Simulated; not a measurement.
**BP (F-43m): modes against biaxial strain in the (001) plane**

Aim: how do the optical modes of BP (F-43m) shift and split under this strain?

Method: DFT PBE, scalar-relativistic, plane waves, PAW; PAW set soft_1.

**1. Starting point**

The structure is cubic, space group F-43m (No. 216). The conventional cell has a = 4.538 Å, b = 4.538 Å, c = 4.538 Å, α = 90.00°, β = 90.00°, γ = 90.00°. B has 4 P at 1.97 Å nearest. Nearest to P lie 4 B at 1.97 Å. Farther neighbours are not listed.

Coordinates:

```cif
data_structure
_symmetry_space_group_name_H-M 'P 1'
_symmetry_Int_Tables_number 1
_cell_length_a 3.2089
_cell_length_b 3.2089
_cell_length_c 3.2089
_cell_angle_alpha 60.000
_cell_angle_beta 60.000
_cell_angle_gamma 60.000
_cell_volume 23.36
loop_
_atom_site_label
_atom_site_type_symbol
_atom_site_fract_x
_atom_site_fract_y
_atom_site_fract_z
_atom_site_occupancy
B1 B 0.00000 0.00000 0.00000 1
P2 P 0.75000 0.75000 0.75000 1
```

**2. Relaxation**

The cell and atoms are relaxed, since residual forces and stress would shift the frequencies.

The input, input.yaml:

```yaml
crystal:
  lattice:
    - [0.0, 2.269, 2.269]
    - [2.269, 0.0, 2.269]
    - [2.269, 2.269, 0.0]
  atoms:
    - { symbol: B, position: [0.0, 0.0, 0.0] }
    - { symbol: P, position: [0.75, 0.75, 0.75] }
kpoints:
  mp_grid: { grid: [10, 10, 10] }
hamiltonian:
  xc: pbe
  pseudopotentials: { kind: paw, paw: { folder: soft_1 } }
scf:
  occupations: { method: gaussian, width: 0.02 }
output:
  forces: true
  stress: true
  eigenvalues: true
relax:
  adjacent_minimum: "off"
  f_tol: 0.005
  max_steps: 80
  cell: { stress_tol: 0.05 }
```

Run with:

```bash
$ dft run input.yaml --threads 4 --pin off --max-ram 10240MiB --backend cpu --events-out ev --progress --plain --runs-dir out
```

Numbers of over 12 decimals in the logs are rounded to 6 here.

The log of the run:

```text
Engine: dft, aarch64-unknown-linux-gnu
Pseudopotentials: kind: paw
Pseudopotential: B, paw, valence charge 3, recommended cutoff 420 eV (normal), soft_1/B.paw
Pseudopotential: P, paw, valence charge 5, recommended cutoff 420 eV (normal), soft_1/P.paw
Functional definition: PBE
  parameter kappa = 0.804
  parameter beta = 0.066725
  exchange = pbe_x(kappa = kappa, mu = beta*pi^2/3)
  correlation = pbe_c(beta = beta)
Crystal: 2 atoms, lattice volume = 23.363 Å³
Basis set: ecut = 420 eV, 459 PW (Γ), exchange–correlation on 48×48×48 points (8 copies of the dense FFT grid, shifted against one another)
Bands: 8, of which v1, the nominal top of the filled ones, is band 4 counted from 1 (3 counted from 0)
Symmetry: 24 space group operations
Space group: F-43m (ITA 216), of the structure as read, at distance tolerance 2.9e-5 Å
k-points: 47 of 1000 (time reversal used)
Non-local potential: B, projectors of the file, l = 0: 2, l = 1: 2, l = 2: 1
Non-local potential: P, projectors of the file, l = 0: 2, l = 1: 2, l = 2: 1
PAW form: soft (Blöchl's): semilocal exchange-correlation on the pseudo side does not see the compensation charge
PAW one-centre angular grid: B, 110 points (default); XC on 64 Gauss nodes
PAW one-centre angular grid: P, 110 points (default); XC on 64 Gauss nodes
Initial density: superposition of atomic densities (chi_scale 0.1, normalization cell, long waves kept (reshape's long-wave potential 0.00 eV rms))
Initial wavefunctions: pseudopotential atomic-orbital guess
Functional: x = pbe(κ = 0.804, μ = 0.219515), c = pbe(β = 0.066725)
SCF iter   1: F=—  HF=-913.156533 eV  |F-HF|=—  |Δ(HF+E_count)|=         —  Δρ=9.14e-2  dr2=2.19e0  ethr=3.10e-3  ⟨swp⟩=6.3  Hψ=3554  notcnv=0
preconditioner: auto → none  [insulator: Δε(μ)=1.935 eV  Ē_g=12.929 eV  σ=0.020 eV  W_gap=1.00  n_scr=0 (ndim 8)  ℏωp=21.7 eV  f_vac=0.000  D(μ)=0.00/eV (n_scr^D=0)  ε∞_Penn≈3.8]
SCF iter   2: F=—  HF=-912.488721 eV  |F-HF|=—  |Δ(HF+E_count)|=   6.68e-1  Δρ=3.03e-2  dr2=1.62e-1  ethr=3.10e-3  ⟨swp⟩=3.0  Hψ=1172  notcnv=0
SCF iter   3: F=—  HF=-912.450750 eV  |F-HF|=—  |Δ(HF+E_count)|=   3.80e-2  Δρ=1.22e-2  dr2=2.22e-2  ethr=2.02e-3  ⟨swp⟩=3.0  Hψ=738  notcnv=0
SCF iter   4: F=—  HF=-912.447429 eV  |F-HF|=—  |Δ(HF+E_count)|=   3.32e-3  Δρ=1.42e-3  dr2=2.27e-4  ethr=2.77e-4  ⟨swp⟩=2.6  Hψ=669  notcnv=0
SCF iter   5: F=—  HF=-912.447502 eV  |F-HF|=—  |Δ(HF+E_count)|=   7.28e-5  Δρ=1.19e-4  dr2=1.85e-6  ethr=2.84e-6  ⟨swp⟩=2.5  Hψ=625  notcnv=0
SCF iter   6: F=—  HF=-912.447502 eV  |F-HF|=—  |Δ(HF+E_count)|=   5.49e-8  Δρ=1.17e-5  dr2=3.90e-8  ethr=1.25e-9  ⟨swp⟩=7.4  Hψ=2306  notcnv=0
SCF iter   7: F=-912.447502 eV  HF=-912.447502 eV  |F-HF|=8.41e-11  |Δ(HF+E_count)|=   6.22e-9  Δρ=1.17e-6  dr2=2.84e-10  ethr=4.88e-10  ⟨swp⟩=2.5  Hψ=1342  notcnv=0
SCF 1 converged in 7 iterations: F = -912.447502 eV  dr2 = 2.84e-10
  greatest PAW one-centre occupation: 0.766 electrons in one spin orbital (limit 2), on the P atom at site 1 (counted from 0), in its partial waves of l = 0
relax step   1: F+E_penalty+E_count = -912.44750164 eV  Δ(F+E_penalty+E_count) = +0.000e0 eV  max|allowed force component| = 3.146e-16 eV/Å  Δτ_max = 0.0000 Å  P = +1.117 GPa  Ω = 23.363 Å³  (7 SCF iters, dr2 threshold 1.00e-7 eV, accepted)
Crystal: 2 atoms, lattice volume = 23.451 Å³
Initial density: handed on by an earlier stage of this run
Initial wavefunctions: those handed on with the density
iter 1 solved again at ethr=1.72e-6 eV; its pass at ethr=3.10e-3 eV (dr2=1.38e-4 eV) is discarded
SCF iter   1: F=—  HF=-912.447947 eV  |F-HF|=—  |Δ(HF+E_count)|=         —  Δρ=6.58e-4  dr2=1.38e-4  ethr=1.72e-6  ⟨swp⟩=1.6  Hψ=3528  notcnv=0
preconditioner: auto → none  [insulator: Δε(μ)=1.244 eV  Ē_g=12.771 eV  σ=0.020 eV  W_gap=1.00  n_scr=0 (ndim 8)  ℏωp=21.7 eV  f_vac=0.000  D(μ)=0.00/eV (n_scr^D=0)  ε∞_Penn≈3.9]
SCF iter   2: F=—  HF=-912.447904 eV  |F-HF|=—  |Δ(HF+E_count)|=   4.35e-5  Δρ=1.55e-4  dr2=6.78e-6  ethr=1.72e-6  ⟨swp⟩=2.2  Hψ=547  notcnv=0
SCF iter   3: F=—  HF=-912.447902 eV  |F-HF|=—  |Δ(HF+E_count)|=   1.70e-6  Δρ=5.45e-5  dr2=8.24e-7  ethr=8.48e-8  ⟨swp⟩=2.0  Hψ=565  notcnv=0
SCF iter   4: F=-912.447902 eV  HF=-912.447902 eV  |F-HF|=1.05e-8  |Δ(HF+E_count)|=   6.10e-8  Δρ=8.84e-6  dr2=1.04e-8  ethr=2.50e-9  ⟨swp⟩=6.7  Hψ=2066  notcnv=0
SCF 2 converged in 4 iterations: F = -912.447902 eV  dr2 = 1.04e-8
  greatest PAW one-centre occupation: 0.765 electrons in one spin orbital (limit 2), on the P atom at site 1 (counted from 0), in its partial waves of l = 0
relax step   2: F+E_penalty+E_count = -912.44790214 eV  Δ(F+E_penalty+E_count) = -4.005e-4 eV  max|allowed force component| = 1.064e-16 eV/Å  Δτ_max = 0.0000 Å  P = +0.497 GPa  Ω = 23.451 Å³  energy of the carried Pulay correction = -3.994e-5 eV  (4 SCF iters, dr2 threshold 2.00e-7 eV, accepted)
Crystal: 2 atoms, lattice volume = 23.521 Å³
iter 1 solved again at ethr=1.11e-6 eV; its pass at ethr=3.10e-3 eV (dr2=8.85e-5 eV) is discarded
SCF iter   1: F=—  HF=-912.448010 eV  |F-HF|=—  |Δ(HF+E_count)|=         —  Δρ=5.27e-4  dr2=8.88e-5  ethr=1.11e-6  ⟨swp⟩=1.6  Hψ=3501  notcnv=0
preconditioner: auto → none  [insulator: Δε(μ)=1.249 eV  Ē_g=12.749 eV  σ=0.020 eV  W_gap=1.00  n_scr=0 (ndim 8)  ℏωp=21.7 eV  f_vac=0.000  D(μ)=0.00/eV (n_scr^D=0)  ε∞_Penn≈3.9]
SCF iter   2: F=—  HF=-912.447982 eV  |F-HF|=—  |Δ(HF+E_count)|=   2.82e-5  Δρ=1.25e-4  dr2=4.48e-6  ethr=1.11e-6  ⟨swp⟩=2.2  Hψ=546  notcnv=0
SCF iter   3: F=—  HF=-912.447981 eV  |F-HF|=—  |Δ(HF+E_count)|=   1.03e-6  Δρ=4.48e-5  dr2=5.55e-7  ethr=5.60e-8  ⟨swp⟩=2.0  Hψ=565  notcnv=0
SCF iter   4: F=-912.447980 eV  HF=-912.447980 eV  |F-HF|=8.38e-9  |Δ(HF+E_count)|=   1.24e-8  Δρ=7.56e-6  dr2=7.69e-9  ethr=2.50e-9  ⟨swp⟩=6.2  Hψ=2008  notcnv=0
SCF 3 converged in 4 iterations: F = -912.447980 eV  dr2 = 7.69e-9
relax step   3: F+E_penalty+E_count = -912.44798050 eV  Δ(F+E_penalty+E_count) = -7.836e-5 eV  max|allowed force component| = 7.401e-17 eV/Å  Δτ_max = 0.0000 Å  P = +0.005 GPa  Ω = 23.521 Å³  energy of the carried Pulay correction = -7.203e-5 eV  (4 SCF iters, dr2 threshold 2.00e-7 eV, accepted)
Initial wavefunctions: pseudopotential atomic-orbital guess (no wavefunctions were taken with the density)
iter 1 solved again at ethr=2.32e-6 eV; its pass at ethr=3.10e-3 eV (dr2=1.85e-4 eV) is discarded
SCF iter   1: F=—  HF=-912.448052 eV  |F-HF|=—  |Δ(HF+E_count)|=         —  Δρ=1.32e-5  dr2=1.25e-8  ethr=2.32e-6  ⟨swp⟩=2.6  Hψ=4645  notcnv=0
eigensolver tolerance schedule: the retry pair's looser diagonalisation over-reported the residual by 14820.29 of it (diagonalisation noise at an unbounded share of the residual, at the tolerance the schedule requests for it); recorded, not acted on — ethr = c·dr2/N_el stays at c = 1.0e-1
preconditioner: auto → none  [insulator: Δε(μ)=1.252 eV  Ē_g=12.749 eV  σ=0.020 eV  W_gap=1.00  n_scr=0 (ndim 8)  ℏωp=21.7 eV  f_vac=0.000  D(μ)=0.00/eV (n_scr^D=0)  ε∞_Penn≈3.9]
SCF iter   2: F=—  HF=-912.448049 eV  |F-HF|=—  |Δ(HF+E_count)|=   2.26e-6  Δρ=6.91e-6  dr2=3.73e-9  ethr=1.56e-10  ⟨swp⟩=3.6  Hψ=746  notcnv=0
SCF iter   3: F=—  HF=-912.448049 eV  |F-HF|=—  |Δ(HF+E_count)|=   7.61e-9  Δρ=2.23e-6  dr2=9.55e-10  ethr=4.66e-11  ⟨swp⟩=2.1  Hψ=551  notcnv=0
SCF iter   4: F=—  HF=-912.448049 eV  |F-HF|=—  |Δ(HF+E_count)|=  3.01e-10  Δρ=3.29e-7  dr2=2.75e-11  ethr=1.19e-11  ⟨swp⟩=2.4  Hψ=579  notcnv=0
SCF iter   5: F=-912.448049 eV  HF=-912.448049 eV  |F-HF|=5.68e-13  |Δ(HF+E_count)|=  4.21e-12  Δρ=6.70e-8  dr2=3.15e-13  ethr=1.00e-12  ⟨swp⟩=6.7  Hψ=1926  notcnv=0
SCF 4 converged in 5 iterations: F = -912.448049 eV  dr2 = 3.15e-13
relax step   4: F+E_penalty+E_count = -912.44804938 eV  Δ(F+E_penalty+E_count) = -6.888e-5 eV  max|allowed force component| = 6.708e-17 eV/Å  Δτ_max = 0.0000 Å  P = +0.010 GPa  Ω = 23.521 Å³  stress off target by 1.00e-2 GPa  SCF on the basis re-selected at this cell (its energy is not comparable with the rows above)  (5 SCF iters)
basis re-selected at this cell: Δ(F+E_penalty+E_count) = -6.888e-5 eV, ΔP = +0.005 GPa vs the last step (what re-selecting the basis moved, of the pressure what is left beyond the Pulay correction that the steps carried, after the strain that the cell walked since its last selection, with what the two solves' SCF thresholds leave and, on support functions, any second-order correction that the steps lacked; it is no m [...]
SCF converged after 5 iterations
Free energy (F): -912.448049 eV
Harris-Foulkes:  -912.448049 eV  (|F-HF|=5.68e-13)
Internal energy: -912.448049 eV  (E = F + TS)
E sigma→0 (E₀):  -912.448049 eV
Fermi energy:    9.778109 eV
--- Per-component energies (eV) ---
  E_band       = 21.495963
  E_kinetic    = 120.319793
  E_local      = -62.056235  (includes V_loc(G=0)·N_el)
  E_nonlocal   = 39.860287
  E_hartree    = 17.239797
  E_xc         = -106.710858
  E_vxc        = -100.939551  (∫ρ·V_xc dr)
  E_paw        = -636.250262  (= ΣΔE_a)
  E_vpaw       = -10.167932  (= ΣTr[D̂ρ^β])
  E_aug_tail   = 0.000006  (compensation charges beyond the density's cutoff)
  E_ewald      = -284.850577
  E_smearing   = -0.000000  (= −TS)
  E_closure    = 0.000000  (closes the sum)
  Σ components = -912.448049   (vs F -912.448049, Δ=0.00e0)
--- Forces (eV/Å), atoms counted from 1 ---
  atom   1  B      0.00000000     0.00000000     0.00000000
  atom   2  P      0.00000000     0.00000000    -0.00000000
  max |Σ_I F_I| component: 1.62e-16 eV/Å
--- Stress (GPa, compression-positive) ---
        0.010050       0.000000       0.000000
        0.000000       0.010050       0.000000
        0.000000       0.000000       0.010050
  P = ⅓ Tr σ = 0.0100 GPa (0.100 kbar)
--- Band table (eV; the first three rows and the last of 47) ---
  k-point 0: bands = ["-6.2442", "9.1520", "9.1520", "9.1520", "12.5464", "12.5464", "12.5464", "16.4194"]
  k-point 1: bands = ["-6.0651", "7.8569", "8.8597", "8.8597", "12.9505", "12.9505", "12.9725", "16.9478"]
  k-point 2: bands = ["-5.5347", "5.5265", "8.3041", "8.3041", "13.1548", "13.6649", "13.6649", "18.1401"]
  k-point 46: bands = ["-1.1861", "1.0575", "3.6631", "3.8334", "13.7537", "14.5434", "17.3400", "17.7830"]
--- Relaxed structure (3 steps of the walk, 3 accepted, 1 SCFs on fresh bases) ---
  F+E_penalty+E_count = -912.44804938 eV   max|allowed force component| = 6.708e-17 eV/Å   (the final SCF, on the basis selected at the relaxed cell)
  cell:  # Å, volume = 23.5213 Å³
    - [0, 2.274105, 2.274105]
    - [2.274105, 0, 2.274105]
    - [2.274105, 2.274105, 0]
  atoms:
    - { symbol: B, position: [0, 0, 0] }
    - { symbol: P, position: [0.750000, 0.750000, 0.750000] }
```

It took 1.5 s on 4 threads of Arm Neoverse V2, shared host; peak memory 0.28 GiB.

The steps of the relaxation:

| step | energy less that of the first step (eV) | largest force component (eV/Å) | pressure (GPa) | volume (Å³) |
| --- | --- | --- | --- | --- |
| 1 | 0.0000 | 0.0000 | 1.12 | 23.36 |
| 2 | -0.0004 | 0.0000 | 0.50 | 23.45 |
| 3 | -0.0005 | 0.0000 | 0.01 | 23.52 |
| 4* | -0.0005 | 0.0000 | 0.01 | 23.52 |

Relaxation steps marked * repeat the geometry before them on a plane-wave basis chosen anew for their cell, so energy and pressure can jump there.

The run keeps the 24 symmetry operations that it works with, so distortions that break them were not tested.

```
conventional cell, symmetrised  before  after  change
                         a (Å)   4.538  4.548  +0.2 %
                         b (Å)   4.538  4.548  +0.2 %
                         c (Å)   4.538  4.548  +0.2 %
              volume (Å³/atom)   11.68  11.76  +0.7 %
```

Final coordinates:

```
B P
1.0
     0.00000    2.27411    2.27411
     2.27411    0.00000    2.27411
     2.27411    2.27411    0.00000
B P
1 1
Direct
  0.00000 0.00000 0.00000
  0.75000 0.75000 0.75000
```

Numbers from this step:

- pressure: 0.01005 GPa
- gap on the k-mesh: 1.252 eV
- volume per atom: 11.76 Å³

In this step the volume went from 11.68 to 11.76 Å³/atom.

**3. Tight relaxation**

Phonons need small forces and stress, so the relaxation is finished with tight tolerances on 12×12×12 k points.

input.yaml, the sections that differ from step 2:

```yaml
crystal:
  lattice:
    - [0.0, 2.2741054671, 2.2741054671]
    - [2.2741054671, 0.0, 2.2741054671]
    - [2.2741054671, 2.2741054671, 0.0]
  atoms:
    - { symbol: B, position: [0.0, 0.0, 0.0] }
    - { symbol: P, position: [0.75, 0.75, 0.75] }
kpoints:
  mp_grid: { grid: [12, 12, 12] }
scf:
  occupations: { method: fixed }
relax:
  adjacent_minimum: "off"
  f_tol: 0.001
  max_steps: 60
  cell: { stress_tol: 0.01 }
# hamiltonian, output: as in step 2
```

The log of the run:

```text
[...]
Crystal: 2 atoms, lattice volume = 23.521 Å³
Basis set: ecut = 420 eV, 459 PW (Γ), exchange–correlation on 48×48×48 points (8 copies of the dense FFT grid, shifted against one another)
Bands: 8, of which v1, the nominal top of the filled ones, is band 4 counted from 1 (3 counted from 0)
Symmetry: 24 space group operations
[...]
k-points: 72 of 1728 (time reversal used)
[...]
P = ⅓ Tr σ = 0.0079 GPa (0.079 kbar)
--- Band table (eV; the first three rows and the last of 72) ---
[...]
--- Relaxed structure (1 steps of the walk, 1 accepted, 1 SCFs on fresh bases) ---
[...]
cell:  # Å, volume = 23.5213 Å³
    - [0.0, 2.2741054671, 2.2741054671]
    - [2.2741054671, 0.0, 2.2741054671]
    - [2.2741054671, 2.2741054671, 0.0]
  atoms:
    - { symbol: B, position: [0.0, 0.0, 0.0] }
    - { symbol: P, position: [0.75, 0.75, 0.75] }
[key lines of the parts left out:]
SCF converged after 5 iterations
Free energy (F): -912.448315 eV
Fermi energy:    9.151896 eV
```

Run time: 1.2 s. Hardware: 4 threads; peak memory 0.28 GiB.

Little changed from the start: no atom moved by 0.005 Å and no cell edge by 0.1 %.

Numbers from this step:

```
pressure          : 0.007948 GPa
gap on the k-mesh : 1.249 eV
```

The forces vanish by symmetry and the pressure is 0.008 GPa, within the tolerances set. The cell now holds 11.76 Å³/atom.

[end of part 1 of 3]

[Logs are printed without paths, hosts, clocks, repeated set-up lines and the standing remarks that a program may print on its own settings, such as how far it seeks lower states.]

[Hosts, paths, dates, database ids (printed as entryN), source tags and the programs' standing remarks are cut or masked in the printed files.]
